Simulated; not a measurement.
Entries from a set of simulations; values are calculated unless marked as measured. Some values are withheld and marked by numbers in brackets.

## Scripting the levels of C_Sn in BaSnF6

The cell holds 64 atoms: 8 Ba, 7 Sn, 48 F and 1 C. Cell: a = 9.874 Å, b = 9.874 Å, c = 9.874 Å, α = 97.5°, β = 97.5°, γ = 97.5°. It derives from BaSnF6 (space group R-3). Nearest the centre at fractional (0.750, 0.750, 0.750): C58 at 0.00 Å, F61 at 1.98 Å, F63 at 1.98 Å, F62 at 1.98 Å, F59 at 1.98 Å, F60 at 1.98 Å, F64 at 1.98 Å, F52 at 3.65 Å.

* method: plane-wave PAW DFT, PBEsol; Python script: charge states of a defect supercell, host, and levels with image-charge correction and alignment
* program: unnamed code
* settings: 1x1x1 shifted 0.25 0.25 0.25 k-mesh, twin task dl-3b9663a9d17fa263
* cost: 1 run, 19 min in all on 8 threads of Arm Neoverse V2, shared host (the runs of this entry)
* notes: The program calls the alignment of potentials doubtful for this cell, and part of the corrections rests on it. Only the listed charges were run, so further levels can’t show. Keep in mind: one k-point off the zone centre stands for the whole zone; PBEsol makes the gap too small and tends to spread out bound carriers; where a gas molecule sets a chemical potential or the host’s formation energy, its binding is uncorrected; spin–orbit coupling, which can matter with heavy atoms, is left out.
* gap of the host: [1]
* level (plus 1/0): 1.08 eV from the valence top
* level (0/minus 1): 5.90 eV from the valence top, at or inside a band

Fill in the bracketed values.

[1] gap of the host (BaSnF6): 5.25 eV. Between neighbouring charges the script places (+1/0) at 1.08 eV above the valence top, in a gap of 5.25 eV.

[Hosts, paths, dates, database ids (printed as entryN), source tags and the programs' standing remarks are cut or masked in the printed files.]
